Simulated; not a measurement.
System: PtSe2 (layers cut from the bulk crystal).

The cell holds 6 atoms: 4 Se and 2 Pt. Its edges and angles: a = 3.737 Å, b = 3.737 Å, c = 38.200 Å, α = 90.0°, β = 90.0°, γ = 120.0°. It derives from PtSe2. Regions: layer 1, 3 atoms (2 Se and 1 Pt); layer 2, 3 atoms (2 Se and 1 Pt). Vacuum lies along c.

```xyz
6
Lattice="3.7370 0.0000 0.0000 -1.8685 3.2364 0.0000 0.0000 0.0000 38.2000" Properties=species:S:1:pos:R:3
Se    1.8685    1.0788   15.3453
Pt    0.0000    0.0000   16.6667
Se    0.0000    2.1576   17.9524
Se    1.8685    1.0788   20.2476
Pt    0.0000    0.0000   21.5333
Se    0.0000    2.1576   22.8547
```

The structure was relaxed with PBE-D3(BJ). At the settings of the band run the largest force is still 0.12 eV/Å. The runs that relaxed it are not among those shown. Spin-orbit coupling is left out unless a run names it. PAW set soft_2, made with PBE.

Gaps computed with an electronic-structure code without a self-energy: PBE 0.22 eV.

**Question.** Estimate the G0W0@PBE gap with 6×6×1 mesh, 614 empty bands, screening to 70 eV, default PAW files.

About 1.22 eV: on its mesh the run moves the gap from 0.66 eV by +0.55 eV. Bands and cutoff are finite, so the gap is not at the basis limit. The miss can reach some tenths of an eV and take either sign; the mesh is an error of its own. The mesh in the plane is coarse for a sheet; gap and any exciton binding can still move on denser ones. The runs have no spin polarisation. For a closed low-spin shell that is the natural state; where a d or f shell is open it is a constraint, and the gap is then not the crystal's own. With d states at the gap, one-shot GW leans hard on its start. The many-body steps are scalar-relativistic: spin-orbit coupling is not in them.

Run times and hardware (PBE, PtSe2, 6 atoms, k-mesh 6×6×1, cutoff 420 eV), all on 1 × NVIDIA H100 80GB HBM3 (shared by up to 6 runs) with 3 threads of AMD EPYC 7R13 (Zen 3), shared host:

| run | empty bands | screening cutoff | frequencies | wall time |
| --- | --- | --- | --- | --- |
| SCF and bands | – | – | – | 6.5 s |
| G0W0 | 614 | 70 eV | contour deformation | 54 s |

[Paths, hosts, dates, memory and timing lines, banners, echoed tables and standing remarks are left out of the program output.]

[Logs are printed without paths, hosts, clocks, repeated set-up lines and the standing remarks that a program may print on its own settings, such as how far it seeks lower states.]

[Runs of the session that timed out or met a known fault of the program may be left out.]

[Cells called generated may have been cut or substituted from an entry of the Crystallography Open Database or the Materials Project.]

[Hosts, paths, dates, database ids (printed as entryN), source tags and the programs' standing remarks are cut or masked in the printed files.]
